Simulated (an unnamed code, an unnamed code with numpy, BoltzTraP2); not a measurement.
## Cd2SeS: hole mobility, acoustic against temperature, fitted and tested on a withheld row

System: Cd2SeS, 2 Cd, 1 Se and 1 S in the cell, space group P3m1. Cell as run: a = 4.165, b = 4.165, c = 6.810 Å, angles 90.0, 90.0, 120.0°, 4 atoms. From the study “What limits the mobility in Cd2SeS”.

Method: DFT PBEsol+D3(BJ), scalar-relativistic, plane waves, PAW (unnamed code). Settings shared by all rows: cutoff 420 eV. The relaxation-time mobilities include in-scattering, computed again from the inputs after a first pass without it. The continuum model cannot tell whether a carrier traps itself on a few atoms, as holes do in many halides and oxides. Two models stand side by side: the polaron model dresses the carrier and counts polar modes alone, while the relaxation-time model keeps the bare mass and adds acoustic and impurity scattering, so their mobilities need not agree. Hellwarth's formula also reads low where kT is well under the phonon energy, by about 3kT/2ħω. These are closed-form models on parabolic, isotropic bands, good for trends.

Models at n = N_ionised = 1e16 cm^-3; no intervalley or optical deformation scattering.

The table, with one value held back:

```csv
temperature (K),"hole mobility, acoustic (cm²/Vs)"
100,3590
150,1960
200,1270
300,692
400,449
500,?
700,194
```

What hole mobility, acoustic should the row at temperature = 500 K hold? Fit a suitable law to the other rows.

**Law.** Phonon-limited mobilities often follow a power of the temperature over a limited range, a straight line of ln μ against ln T. Only rows from 200 K up are used. In symbols, ln μ = c0 + c1 ln T, with hole mobility, acoustic in cm²/Vs.

**Fit.** Least squares on 4 rows: the means are 5.88617 for ln T and 6.26532 for ln μ; the sums about the means are Sxx = 0.832076 and Sxy = -1.24811. So c1 = Sxy/Sxx = -1.5 and c0 = 6.26532 − c1 × 5.88617 = 15.095.

```
temperature (K)    ln T    ln μ  computed     fit  computed − fit
            200  5.2983  7.1468      1270  1271.0            -1.0
            300  5.7038  6.5396       692   691.8             0.2
            400  5.9915  6.1070       449   449.3            -0.3
            700  6.5511  5.2679       194   194.1            -0.1
```

The exponent is c1 = -1.5, so μ goes as T^-1.5 over this range. This recovers the T^(−3/2) law that the deformation-potential formula has built in.

**Prediction.** At temperature = 500 K, ln T = 6.2146, the fit gives ln μ = 5.7731, so the law predicts 321.5 cm²/Vs. The computed value is 321 cm²/Vs, within one unit of its last digit of the prediction. The row lies between fitted rows, so this is an interpolation.

Wall times in the study that this comes from, which may hold more runs than are used here (PBEsol+D3(BJ), Cd2SeS, 4 atoms), all on 2 threads of AMD EPYC 9R45 (Zen 5), shared host:

| program | run | k-mesh | cutoff | dense mesh | runs | wall time |
| --- | --- | --- | --- | --- | --- | --- |
| unnamed code | SCF | 6×6×4 | 420 eV | – | 1 | 1.4 s |
| unnamed code | cell relaxation | 9×9×6 | 420 eV | – | 1 | 20 s |
| unnamed code | SCF | 9×9×6 | 420 eV | – | 1 | 5.8 s |
| unnamed code | cell relaxation | 9×9×4 | 420 eV | – | 2 | 4.5 to 5 s each |
| unnamed code | SCF, dense-mesh levels and bands, from a saved state | 9×9×4 | 420 eV | 18×18×10 | 1 | 16 s |
| unnamed code | SCF and states at listed k-points, from a saved state | 9×9×4 | 420 eV | – | 1 | 5.9 s |
| BoltzTraP2 | BoltzTraP2 interpolation and integration | – | – | 18×18×10 | 1 | 2.9 s |
| unnamed code | relaxation of atoms and states at listed k-points | 6×6×4 | 420 eV | – | 6 | 3.8 to 11 s each |
| unnamed code | DFPT phonons | 9×9×4 | 420 eV | – | 1 | 1.8 min |

[Launcher and loader lines and one remark on files are left out of these logs.]

[Logs are printed without paths, hosts, clocks, repeated set-up lines and the standing remarks that a program may print on its own settings, such as how far it seeks lower states.]

[Hosts, paths, dates, database ids (printed as entryN), source tags and the programs' standing remarks are cut or masked in the printed files.]
